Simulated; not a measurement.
## H_C in SiC (F-43m), charge 0

Wanted: the geometry of H_C at charge 0 in SiC (F-43m), and the states that it brings. We take a cell of 54 host atoms with 1 C taken out and 1 H put in.

Main program and level: unnamed code; plane-wave PAW DFT, r2SCAN; relaxation and single points of a defect supercell.

## (1) Set-up

The cell holds 54 atoms: 27 Si, 26 C and 1 H. Its edges and angles: a = 9.242 Å, b = 9.242 Å, c = 9.242 Å, α = 60.0°, β = 60.0°, γ = 60.0°. It derives from SiC (space group F-43m). Nearest the centre at fractional (0.417, 0.417, 0.417): H28 at 0.00 Å, Si45 at 1.89 Å, Si33 at 1.89 Å, Si29 at 1.89 Å, Si27 at 1.89 Å, C34 at 3.08 Å, C30 at 3.08 Å, C46 at 3.08 Å.

Screening for the image-charge correction: ε∞ = 7.01, ε0 = 10.34, computed on the host (DFPT, PBEsol, on the LDA cell), and a cell off the functional's own equilibrium shifts the ionic part.

The cell's shortest repeat is 9.2 Å.

The run is spin-polarised, with the moment locked to 1 μB.

## (2) Relaxing the atoms, r2SCAN

Each atom starts 0.05 Å or so off its site in a random direction: a symmetric start keeps its symmetry, and would miss off-centre moves and Jahn–Teller distortions. Forces are taken on a 2×2×2 shifted mesh. The electron count is odd, so at least one spin is unpaired; this run locks the moment at 1 μB.

q0_M1.relax/input.yaml

```yaml
crystal:
  lattice:
    - [0.0, 6.53484224, 6.53484224]
    - [6.53484224, 0.0, 6.53484224]
    - [6.53484224, 6.53484224, 0.0]
  atoms:
    - { symbol: Si, position: [0.0, 0.0, 0.0] }
    - { symbol: C, position: [0.08333333, 0.08333333, 0.08333333] }
    - { symbol: Si, position: [0.0, 0.0, 0.33333333] }
    - { symbol: C, position: [0.08333333, 0.08333333, 0.41666667] }
    - { symbol: Si, position: [0.0, 0.0, 0.66666667] }
    - { symbol: C, position: [0.08333333, 0.08333333, 0.75] }
    - { symbol: Si, position: [0.0, 0.33333333, 0.0] }
    - { symbol: C, position: [0.08333333, 0.41666667, 0.08333333] }
    - { symbol: Si, position: [0.0, 0.33333333, 0.33333333] }
    - { symbol: C, position: [0.08333333, 0.41666667, 0.41666667] }
    - { symbol: Si, position: [0.0, 0.33333333, 0.66666667] }
    - { symbol: C, position: [0.08333333, 0.41666667, 0.75] }
    - { symbol: Si, position: [0.0, 0.66666667, 0.0] }
    - { symbol: C, position: [0.08333333, 0.75, 0.08333333] }
    - { symbol: Si, position: [0.0, 0.66666667, 0.33333333] }
    - { symbol: C, position: [0.08333333, 0.75, 0.41666667] }
    - { symbol: Si, position: [0.0, 0.66666667, 0.66666667] }
    - { symbol: C, position: [0.08333333, 0.75, 0.75] }
    - { symbol: Si, position: [0.33333333, 0.0, 0.0] }
    - { symbol: C, position: [0.41666667, 0.08333333, 0.08333333] }
    - { symbol: Si, position: [0.33333333, 0.0, 0.33333333] }
    - { symbol: C, position: [0.41666667, 0.08333333, 0.41666667] }
    - { symbol: Si, position: [0.33333333, 0.0, 0.66666667] }
    - { symbol: C, position: [0.41666667, 0.08333333, 0.75] }
    - { symbol: Si, position: [0.33333333, 0.33333333, 0.0] }
    - { symbol: C, position: [0.41666667, 0.41666667, 0.08333333] }
    - { symbol: Si, position: [0.33333333, 0.33333333, 0.33333333] }
    - { symbol: H, position: [0.41666667, 0.41666667, 0.41666667] }
    - { symbol: Si, position: [0.33333333, 0.33333333, 0.66666667] }
    - { symbol: C, position: [0.41666667, 0.41666667, 0.75] }
    - { symbol: Si, position: [0.33333333, 0.66666667, 0.0] }
    - { symbol: C, position: [0.41666667, 0.75, 0.08333333] }
    - { symbol: Si, position: [0.33333333, 0.66666667, 0.33333333] }
    - { symbol: C, position: [0.41666667, 0.75, 0.41666667] }
    - { symbol: Si, position: [0.33333333, 0.66666667, 0.66666667] }
    - { symbol: C, position: [0.41666667, 0.75, 0.75] }
    - { symbol: Si, position: [0.66666667, 0.0, 0.0] }
    - { symbol: C, position: [0.75, 0.08333333, 0.08333333] }
    - { symbol: Si, position: [0.66666667, 0.0, 0.33333333] }
    - { symbol: C, position: [0.75, 0.08333333, 0.41666667] }
    - { symbol: Si, position: [0.66666667, 0.0, 0.66666667] }
    - { symbol: C, position: [0.75, 0.08333333, 0.75] }
    - { symbol: Si, position: [0.66666667, 0.33333333, 0.0] }
    - { symbol: C, position: [0.75, 0.41666667, 0.08333333] }
    - { symbol: Si, position: [0.66666667, 0.33333333, 0.33333333] }
    - { symbol: C, position: [0.75, 0.41666667, 0.41666667] }
    - { symbol: Si, position: [0.66666667, 0.33333333, 0.66666667] }
    - { symbol: C, position: [0.75, 0.41666667, 0.75] }
    - { symbol: Si, position: [0.66666667, 0.66666667, 0.0] }
    - { symbol: C, position: [0.75, 0.75, 0.08333333] }
    - { symbol: Si, position: [0.66666667, 0.66666667, 0.33333333] }
    - { symbol: C, position: [0.75, 0.75, 0.41666667] }
    - { symbol: Si, position: [0.66666667, 0.66666667, 0.66666667] }
    - { symbol: C, position: [0.75, 0.75, 0.75] }
  host:
    repeats: [3, 3, 3]
    atoms:
      - { symbol: Si, position: [0.0, 0.0, 0.0] }
      - { symbol: C, position: [0.25, 0.25, 0.25] }
basis:
  ecutwfc: 500
  xc_grid: 2
hamiltonian:
  xc: r2scan
kpoints:
  mp_grid: { grid: [2, 2, 2], shift: [0.5, 0.5, 0.5] }
magnetization:
  spin_polarized: true
  initial_magnetization: 1
  spin_locking: { lock_magnetization: hard }
scf:
  occupations: { method: fixed }
  max_iter: 80
output:
  forces: true
  charged_corrections:
    epsilon: 7.01
    static_epsilon: 10.34
    defect_position: [0.416667, 0.416667, 0.416667]
relax:
  f_tol: 0.02
  max_steps: 80
  random_displacement: { amplitude: 0.05, seed: 8310 }
checkpoint:
  write: "../q0_M1.relax.run"
  compress: false
  write_wavefunctions: true
  write_every: 100000
```

On the command line:

```
> dft run input.yaml --threads 4 --pin off --max-ram 7536MiB --backend cpu --events-out ev --progress --plain --runs-dir out
```

Numbers of over 12 decimals in the logs are rounded to 6 here.

The program printed:

```text
[... repeated set-up lines and file paths are left out, and long positions are rounded to six places ...]
Warning: This run holds its total moment fixed (magnetization.spin_locking.lock_magnetization: hard) and mixes its density by anderson or broyden (scf.mixing.algorithm, typed or taken by auto). [...]
Engine: dft, aarch64-unknown-linux-gnu
Pseudopotentials: kind: paw
Pseudopotential: Si, paw, valence charge 4, recommended cutoff 500 eV (meta_gga), Si.paw
Pseudopotential: C, paw, valence charge 4, recommended cutoff 500 eV (meta_gga), C.paw
Pseudopotential: H, paw, valence charge 1, recommended cutoff 500 eV (meta_gga), H.paw
Functional definition: r2SCAN
  parameter k0 = 0.174
  parameter k1 = 0.065
  parameter a1 = 4.9479
  exchange = r2scan_x(k0 = k0, k1 = k1, a1 = a1)
  correlation = r2scan_c
Crystal: 54 atoms, lattice volume = 558.130 Å³
Basis set: ecut = 500 eV, 14163 PW (Γ), exchange–correlation on 144×144×144 points (8 copies of the dense FFT grid, shifted against one another)
Bands: 161, of which v1, the nominal top of the filled ones, is band 107 counted from 1 (106 counted from 0)
Symmetry: 1 space group operations
k-points: 4 of 8 (time reversal used)
Non-local potential: Si, projectors of the file, l = 0: 2, l = 1: 2, l = 2: 2
Non-local potential: C, projectors of the file, l = 0: 2, l = 1: 2, l = 2: 1
Non-local potential: H, projectors of the file, l = 0: 2, l = 1: 1
PAW form: soft (Blöchl's): semilocal exchange-correlation on the pseudo side does not see the compensation charge
PAW frozen core: Si, regenerated for the run's functional (the file was generated under x = pbe(κ = 0.804, μ = 0.219515), c = pbe(β = 0.066725))
PAW frozen core: C, regenerated for the run's functional (the file was generated under x = pbe(κ = 0.804, μ = 0.219515), c = pbe(β = 0.066725))
PAW one-centre angular grid: Si, 302 points (default); XC on 160 Gauss nodes
PAW one-centre angular grid: C, 302 points (default); XC on 239 of its mesh's 2573 points in the sphere
PAW one-centre angular grid: H, 302 points (default); XC on 160 Gauss nodes
Initial density: superposition of atomic densities (chi_scale 0.1, normalization cell)
Starting moments: Σ|m| = 1 μB on 54 of 54 sites
Initial wavefunctions: pseudopotential atomic-orbital guess
Functional: x = r2scan, c = r2scan; τ floored in thin density (d = 2e-4 eV/Å³)
SCF iter   1: F=—  HF=-23857.547756 eV  |F-HF|=—  |Δ(HF+E_count)|=         —  Δρ=7.22e-2 (↑7.13e-2 ↓7.22e-2)  dr2=1.45e2  dr2_τ=3.87e0  dr2_m=2.01e-2  M=1.000 μB ∫|m|=1.000 μB  β_m=1.20  ethr=3.10e-3  ⟨swp⟩=4.2  Hψ=4482  notcnv=0  defer=414
preconditioner: auto → Resta (q_TF=auto, 2.324 Å⁻¹)  ε∞=3.9  [insulator: Δε(μ)=0.024 eV  Ē_g=13.543 eV  n_scr=112 (ndim 8)  ℏωp=22.9 eV  f_vac=0.000  ε∞_Penn≈3.9]
spin=Collinear: Resta preconditioning applied to the charge; magnetization (m = ρ↑ − ρ↓) channel mixes plain (no charge-response kernel on spin).
SCF iter   2: F=—  HF=-23830.810220 eV  |F-HF|=—  |Δ(HF+E_count)|=    2.67e1  Δρ=4.15e-2 (↑4.15e-2 ↓4.13e-2)  dr2=4.67e1  dr2_τ=3.24e-1  dr2_m=4.23e-3  M=1.000 μB ∫|m|=1.054 μB  β_m=1.20  ethr=3.10e-3  ⟨swp⟩=3.0  Hψ=2256  notcnv=0  defer=418  κ⁻¹=1.0e0(r=1)
SCF iter   3: F=—  HF=-23822.032369 eV  |F-HF|=—  |Δ(HF+E_count)|=    8.78e0  Δρ=1.57e-2 (↑1.57e-2 ↓1.57e-2)  dr2=4.09e0  dr2_τ=1.61e-2  dr2_m=8.45e-4  M=1.000 μB ∫|m|=1.230 μB  β_m=1.20  ethr=3.10e-3  ⟨swp⟩=3.0  Hψ=2247  notcnv=0  defer=418  κ⁻¹=7.3e-2(r=2)
SCF iter   4: F=—  HF=-23822.384787 eV  |F-HF|=—  |Δ(HF+E_count)|=   3.52e-1  Δρ=1.04e-2 (↑1.04e-2 ↓1.04e-2)  dr2=1.43e0  dr2_τ=7.57e-3  dr2_m=8.97e-4  M=1.000 μB ∫|m|=1.331 μB  β_m=1.20  ethr=1.92e-3  ⟨swp⟩=3.0  Hψ=1994  notcnv=0  defer=416  κ⁻¹=3.5e-3(r=3)
SCF iter   5: F=—  HF=-23822.652915 eV  |F-HF|=—  |Δ(HF+E_count)|=   2.68e-1  Δρ=1.38e-3 (↑1.38e-3 ↓1.22e-3)  dr2=4.06e-2  dr2_τ=3.79e-4  dr2_m=5.51e-4  M=1.000 μB ∫|m|=1.599 μB  β_m=1.20  ethr=6.73e-4  ⟨swp⟩=2.8  Hψ=1579  notcnv=0  defer=420  κ⁻¹=9.0e-5(r=4)
SCF iter   6: F=—  HF=-23822.654135 eV  |F-HF|=—  |Δ(HF+E_count)|=   1.22e-3  Δρ=8.01e-4 (↑8.01e-4 ↓7.54e-4)  dr2=1.26e-2  dr2_τ=9.44e-5  dr2_m=1.36e-4  M=1.000 μB ∫|m|=1.627 μB  β_m=1.20  ethr=1.91e-5  ⟨swp⟩=3.0  Hψ=1803  notcnv=0  defer=420  κ⁻¹=7.1e-5(r=5)
SCF iter   7: F=—  HF=-23822.657631 eV  |F-HF|=—  |Δ(HF+E_count)|=   3.50e-3  Δρ=3.95e-4 (↑3.95e-4 ↓3.84e-4)  dr2=2.08e-3  dr2_τ=1.23e-5  dr2_m=4.28e-5  M=1.000 μB ∫|m|=1.688 μB  β_m=1.20  ethr=5.90e-6  ⟨swp⟩=3.0  Hψ=1830  notcnv=0  defer=420  κ⁻¹=6.9e-6(r=6)
SCF iter   8: F=—  HF=-23822.658285 eV  |F-HF|=—  |Δ(HF+E_count)|=   6.55e-4  Δρ=2.18e-4 (↑2.18e-4 ↓2.11e-4)  dr2=7.21e-4  dr2_τ=2.93e-6  dr2_m=1.98e-5  M=1.000 μB ∫|m|=1.719 μB  β_m=1.20  ethr=9.76e-7  ⟨swp⟩=3.0  Hψ=1855  notcnv=0  defer=420  κ⁻¹=3.3e-6(r=7)
SCF iter   9: F=—  HF=-23822.658854 eV  |F-HF|=—  |Δ(HF+E_count)|=   5.69e-4  Δρ=6.93e-5 (↑6.93e-5 ↓5.71e-5)  dr2=6.46e-5  dr2_τ=3.04e-7  dr2_m=4.54e-6  M=1.000 μB ∫|m|=1.758 μB  β_m=1.20  ethr=3.38e-7  ⟨swp⟩=3.0  Hψ=2481  notcnv=0  defer=420  κ⁻¹=4.3e-7(r=8)
SCF iter  10: F=—  HF=-23822.658895 eV  |F-HF|=—  |Δ(HF+E_count)|=   4.07e-5  Δρ=4.09e-5 (↑4.09e-5 ↓3.73e-5)  dr2=2.45e-5  dr2_τ=1.03e-7  dr2_m=8.39e-7  M=1.000 μB ∫|m|=1.763 μB  β_m=1.20  ethr=3.03e-8  ⟨swp⟩=3.0  Hψ=2402  notcnv=0  defer=420  κ⁻¹=2.9e-7(r=8)
SCF iter  11: F=—  HF=-23822.658905 eV  |F-HF|=—  |Δ(HF+E_count)|=   9.98e-6  Δρ=2.09e-5 (↑2.09e-5 ↓2.01e-5)  dr2=6.33e-6  dr2_τ=2.31e-8  dr2_m=2.85e-7  M=1.000 μB ∫|m|=1.766 μB  β_m=1.20  ethr=4.69e-9  ⟨swp⟩=5.0  Hψ=4348  notcnv=0  κ⁻¹=9.7e-7(r=8)
SCF iter  12: F=—  HF=-23822.658912 eV  |F-HF|=—  |Δ(HF+E_count)|=   6.55e-6  Δρ=8.84e-6 (↑8.84e-6 ↓8.23e-6)  dr2=1.12e-6  dr2_τ=5.95e-9  dr2_m=6.48e-8  M=1.000 μB ∫|m|=1.770 μB  β_m=1.20  ethr=2.97e-9  ⟨swp⟩=4.4  Hψ=3671  notcnv=0  κ⁻¹=3.8e-7(r=8)
SCF iter  13: F=-23822.658913 eV  HF=-23822.658913 eV  |F-HF|=1.68e-7  |Δ(HF+E_count)|=   1.22e-6  Δρ=4.17e-6 (↑4.17e-6 ↓3.95e-6)  dr2=2.53e-7  dr2_τ=1.38e-9  dr2_m=1.95e-8  M=1.000 μB ∫|m|=1.771 μB  ethr=5.24e-10  ⟨swp⟩=4.0  Hψ=3628  notcnv=0
SCF 1 converged in 13 iterations: F = -23822.658913 eV  dr2 = 2.53e-7
  greatest PAW one-centre occupation: 0.669 electrons in one spin orbital (limit 2), on the C atom at site 25 (counted from 0), in its partial waves of l = 0
relax step   1: F+E_penalty+E_count = -23822.65891269 eV  Δ(F+E_penalty+E_count) = +0.000e0 eV  max|allowed force component| = 1.892e0 eV/Å  Δτ_max = 0.0000 Å  (13 SCF iters, dr2 threshold 1.00e-5 eV, accepted)
[... the SCF cycles and remarks between the steps are left out from here to the last step ...]
[...]
relax step  11: F+E_penalty+E_count = -23825.31553131 eV  Δ(F+E_penalty+E_count) = -6.417e-4 eV  max|allowed force component| = 1.244e-1 eV/Å  Δτ_max = 0.0453 Å  (8 SCF iters, dr2 threshold 9.30e-7 eV, accepted)
relax step  12: F+E_penalty+E_count = -23825.31958146 eV  Δ(F+E_penalty+E_count) = -4.050e-3 eV  max|allowed force component| = 3.025e-2 eV/Å  Δτ_max = 0.0153 Å  (8 SCF iters, dr2 threshold 9.66e-7 eV, accepted)
SCF iter   1: F=—  HF=-23825.320114 eV  |F-HF|=—  |Δ(HF+E_count)|=         —  Δρ=1.69e-4 (↑1.59e-4 ↓1.69e-4)  dr2=6.75e-4  dr2_τ=7.52e-5  dr2_m=1.56e-6  M=1.000 μB ∫|m|=1.118 μB  β_m=1.20  ethr=2.76e-6  ⟨swp⟩=4.8  Hψ=2436  notcnv=0  defer=420
SCF iter   2: F=—  HF=-23825.320108 eV  |F-HF|=—  |Δ(HF+E_count)|=   5.99e-6  Δρ=1.18e-4 (↑1.17e-4 ↓1.18e-4)  dr2=3.04e-4  dr2_τ=5.15e-7  dr2_m=1.32e-7  M=1.000 μB ∫|m|=1.118 μB  β_m=1.20  ethr=3.17e-7  ⟨swp⟩=2.0  Hψ=1996  notcnv=0  defer=406  κ⁻¹=1.0e0(r=1)
SCF iter   3: F=—  HF=-23825.320070 eV  |F-HF|=—  |Δ(HF+E_count)|=   3.77e-5  Δρ=5.51e-5 (↑5.51e-5 ↓5.47e-5)  dr2=5.16e-5  dr2_τ=1.39e-7  dr2_m=4.18e-8  M=1.000 μB ∫|m|=1.119 μB  β_m=1.20  ethr=1.43e-7  ⟨swp⟩=2.0  Hψ=1549  notcnv=0  defer=383  κ⁻¹=1.7e-1(r=2)
SCF iter   4: F=—  HF=-23825.319819 eV  |F-HF|=—  |Δ(HF+E_count)|=   2.52e-4  Δρ=2.01e-5 (↑2.00e-5 ↓2.01e-5)  dr2=8.01e-6  dr2_τ=1.78e-8  dr2_m=1.41e-8  M=1.000 μB ∫|m|=1.118 μB  β_m=1.20  ethr=2.42e-8  ⟨swp⟩=2.0  Hψ=1549  notcnv=0  defer=383  κ⁻¹=5.8e-3(r=3)
SCF iter   5: F=—  HF=-23825.319819 eV  |F-HF|=—  |Δ(HF+E_count)|=   3.10e-7  Δρ=5.37e-6 (↑5.04e-6 ↓5.37e-6)  dr2=4.42e-7  dr2_τ=2.33e-9  dr2_m=1.35e-8  M=1.000 μB ∫|m|=1.118 μB  β_m=1.20  ethr=3.76e-9  ⟨swp⟩=2.0  Hψ=1549  notcnv=0  defer=383  κ⁻¹=4.5e-4(r=4)
SCF iter   6: F=—  HF=-23825.319819 eV  |F-HF|=—  |Δ(HF+E_count)|=   1.62e-7  Δρ=3.02e-6 (↑2.84e-6 ↓3.02e-6)  dr2=1.39e-7  dr2_τ=8.04e-10  dr2_m=1.27e-9  M=1.000 μB ∫|m|=1.118 μB  β_m=1.20  ethr=4.69e-11  ⟨swp⟩=4.0  Hψ=3668  notcnv=0  κ⁻¹=2.6e-4(r=5)
SCF iter   7: F=—  HF=-23825.319819 eV  |F-HF|=—  |Δ(HF+E_count)|=   3.93e-8  Δρ=1.22e-6 (↑1.22e-6 ↓1.09e-6)  dr2=1.81e-8  dr2_τ=1.61e-10  dr2_m=7.90e-10  M=1.000 μB ∫|m|=1.118 μB  β_m=1.20  ethr=4.69e-11  ⟨swp⟩=4.0  Hψ=3585  notcnv=0  κ⁻¹=5.0e-5(r=6)
SCF iter   8: F=-23825.319819 eV  HF=-23825.319819 eV  |F-HF|=2.47e-9  |Δ(HF+E_count)|=   1.54e-8  Δρ=5.63e-7 (↑5.61e-7 ↓5.63e-7)  dr2=4.68e-9  dr2_τ=3.98e-11  dr2_m=3.95e-11  M=1.000 μB ∫|m|=1.118 μB  ethr=8.50e-12  ⟨swp⟩=3.5  Hψ=2820  notcnv=0
SCF 13 converged in 8 iterations: F = -23825.319819 eV  dr2 = 4.68e-9
relax step  13: F+E_penalty+E_count = -23825.31981912 eV  Δ(F+E_penalty+E_count) = -2.377e-4 eV  max|allowed force component| = 1.658e-2 eV/Å  Δτ_max = 0.0106 Å  (8 SCF iters, accepted)
NSCF: frozen V_eff on 4 k-points
the band table was solved once a step of the walk had ended and its energy, with any forces and stress, was formed, with the checks that follow a solve (7471 applications of the Hamiltonian). They found nothing against the state; [...]
iter 1 solved again at ethr=2.20e-12 eV; its pass at ethr=3.10e-3 eV (dr2=4.69e-9 eV) is discarded
SCF iter   1: F=—  HF=-23825.319819 eV  |F-HF|=—  |Δ(HF+E_count)|=         —  Δρ=5.63e-7 (↑5.61e-7 ↓5.63e-7)  dr2=4.67e-9  dr2_τ=3.98e-11  dr2_m=3.99e-11  M=1.000 μB ∫|m|=1.118 μB  β_m=1.20  ethr=2.20e-12  ⟨swp⟩=2.4  Hψ=4453  notcnv=0
SCF iter   2: F=-23825.319819 eV  HF=-23825.319819 eV  |F-HF|=1.62e-9  |Δ(HF+E_count)|=   1.50e-9  Δρ=4.17e-7 (↑4.17e-7 ↓4.11e-7)  dr2=2.53e-9  dr2_τ=1.84e-11  dr2_m=2.59e-12  M=1.000 μB ∫|m|=1.118 μB  ethr=2.19e-12  ⟨swp⟩=2.0  Hψ=2070  notcnv=0
SCF 14 converged in 2 iterations: F = -23825.319819 eV  dr2 = 2.53e-9
NSCF: frozen V_eff on 4 k-points
the band table was solved once a step of the walk had ended and its energy, with any forces and stress, was formed, with the checks that follow a solve (4634 applications of the Hamiltonian). They found nothing against the state; [...]
SCF converged after 2 iterations
Stability not checked: this state was not tested for a lower state beside it, because the mixer in use, unlike msr1, does not test its closes by its own steps (another_mixer; see scf.mixing.algorithm and scf.lower_state_search)
Magnetization: 1.0000 μB (107.0000 up, 106.0000 down)
Absolute magnetization: 1.1206 μB (∫|ρ↑−ρ↓|, with the PAW one-centre terms)
Spin contamination: 0.0090 ħ² per cell (⟨S²⟩ above its minimum at these occupations)
Per-site moments (μB) at R_I (Å): [(0.00013596, 0.777872), (0.00023446, 0.774875), (0.00335389, 0.771799), [... 51 left out ...]
Free energy (F): -23825.319819 eV
Harris-Foulkes:  -23825.319819 eV  (|F-HF|=1.62e-9)
Internal energy: -23825.319819 eV  (E = F + TS)
E sigma→0 (E₀):  -23825.319819 eV
Fermi energy:    11.008526 (↑ 11.008526, ↓ 9.802339) eV
--- Per-component energies (eV) ---
  E_band       = 661.046501
  E_kinetic    = 3591.731349
  E_local      = -2809.174640  (includes V_loc(G=0)·N_el)
  E_nonlocal   = 1336.583174
  E_hartree    = 890.794362
  E_xc         = -2695.513717
  E_vxc        = -3147.173351  (∫ρ·V_xc dr)
  E_paw        = -16647.063979  (= ΣΔE_a)
  E_vpaw       = -240.222426  (= ΣTr[D̂ρ^β])
  E_aug_tail   = -0.000258  (compensation charges beyond the density's cutoff)
  E_vtau       = 147.714001  (kinetic-family band-sum trace: ∫τ·v_τ [+ j·A + Jᵃ·Aᵃ] dr)
  E_ewald      = -7489.968302
  E_core_change = -2.707808  (= ΣΔE_core)
  E_smearing   = -0.000000  (= −TS)
  E_closure    = -0.000000  (closes the sum)
  Σ components = -23825.319819   (vs F -23825.319819, Δ=0.00e0)
--- Forces (eV/Å), atoms counted from 1 ---
  atom   1  Si     0.00249045    -0.00083532    -0.00285355
  atom   2  C      0.00015433     0.00128182    -0.00103766
  [... 24 atoms left out ...]
  atom  27  Si    -0.00696236    -0.01290717    -0.01254442
  atom  28  H     -0.01660874     0.00126839     0.00683636
  atom  29  Si     0.01485846     0.00422628     0.00514226
  atom  30  C      0.00490093     0.00793024    -0.00113162
  [... 2 atoms left out ...]
  atom  33  Si     0.00249588     0.00173724     0.00444099
  atom  34  C      0.00151069    -0.00180554     0.00582959
  [... 5 atoms left out ...]
  atom  40  C      0.00057480    -0.00359690     0.00173333
  [... 3 atoms left out ...]
  atom  44  C      0.00276824    -0.00133858    -0.00848864
  atom  45  Si    -0.00080413     0.01021059     0.00598104
  atom  46  C     -0.00214981     0.00349784     0.00590210
  [... 8 atoms left out ...]
  max |Σ_I F_I| component: 2.94e-3 eV/Å
--- Band table (eV; the first three rows and the last of 8) ---
  k-point 0 ↑: bands = ["-6.7776", "-5.6908", "-5.0407", "-5.0197", [... 153 left out ...] "17.7938", "17.8642", "18.0479", "18.2462"]
  k-point 1 ↑: bands = ["-6.4086", "-6.0544", "-5.6754", "-5.3628", [... 153 left out ...] "17.7881", "17.8480", "17.9541", "17.9952"]
  [... further k-points left out ...]
--- Relaxed structure (13 steps of the walk, 13 accepted, 0 SCFs on fresh bases) ---
  F+E_penalty+E_count = -23825.31981912 eV   max|allowed force component| = 1.658e-2 eV/Å
  atoms:
    - { symbol: Si, position: [-0.001039, 0.000910, 0.000974] }
    - { symbol: C, position: [0.083417, 0.083631, 0.083702] }
    [... 24 atoms left out ...]
    - { symbol: Si, position: [0.332397, 0.326843, 0.326940] }
    - { symbol: H, position: [0.490430, 0.342427, 0.342727] }
    - { symbol: Si, position: [0.326399, 0.356127, 0.657262] }
    - { symbol: C, position: [0.414834, 0.421957, 0.751093] }
    [... 2 atoms left out ...]
    - { symbol: Si, position: [0.326377, 0.657247, 0.356278] }
    - { symbol: C, position: [0.414834, 0.751081, 0.422046] }
    [... 5 atoms left out ...]
    - { symbol: C, position: [0.753396, 0.079412, 0.417512] }
    [... 3 atoms left out ...]
    - { symbol: C, position: [0.753453, 0.417437, 0.079437] }
    - { symbol: Si, position: [0.679878, 0.326957, 0.326964] }
    - { symbol: C, position: [0.749340, 0.417064, 0.417138] }
    [... 8 atoms left out ...]
```

Run time: 12 min. Hardware: 4 threads of Arm Neoverse V1, shared host; peak memory 3.3 GiB; 47 min of CPU time.

The steps of the relaxation:

```tsv
step	energy less that of the first step (eV)	largest force component (eV/Å)
1	0.0000	1.8917
2	-1.2396	1.0810
3	-1.7608	0.5564
4	-1.9693	0.6686
5	-2.1475	1.0555
6	-2.2739	0.8308
7	-2.4306	0.6048
8	-2.5497	0.4642
9	-2.5868	0.5273
10	-2.6560	0.1220
11	-2.6566	0.1244
12	-2.6607	0.0303
13	-2.6609	0.0166
```

The atoms that moved most (Å, from the sites as typed, ahead of the random displacement, the mean shift of all atoms taken out):

```tsv
atom	dx	dy	dz	length
H28	-0.967	0.000	-0.001	0.967
Si33	0.090	0.106	-0.105	0.174
Si29	0.089	-0.105	0.106	0.174
Si27	-0.083	-0.046	-0.047	0.106
Si45	-0.082	0.046	0.047	0.105
C32	0.027	0.062	-0.062	0.092
C24	0.027	-0.062	0.062	0.092
Si17	0.060	-0.015	-0.015	0.064
```

The largest force component ends at 0.0166 eV/Å, within the tolerance of 0.02 eV/Å. The energy fell by 2.66 eV, counted from the randomly displaced start.

Neighbours of H28 at the end:

```tsv
atom	distance (Å)
Si27	1.618
Si45	1.619
C22	2.526
C40	2.527
C26	2.527
C44	2.529
Si29	2.556
Si33	2.558
```

(Continued in part 2 of 2.)

[Logs are printed without paths, hosts, clocks, repeated set-up lines and the standing remarks that a program may print on its own settings, such as how far it seeks lower states.]

[Hosts, paths, dates, database ids (printed as entryN), source tags and the programs' standing remarks are cut or masked in the printed files.]

[A defect's name tells the site on which it was built; relaxed atoms can leave that site.]

[For some hosts the program warned that the k-mesh of the response run may be too coarse for force constants and the static dielectric constant; such warnings are not shown here.]
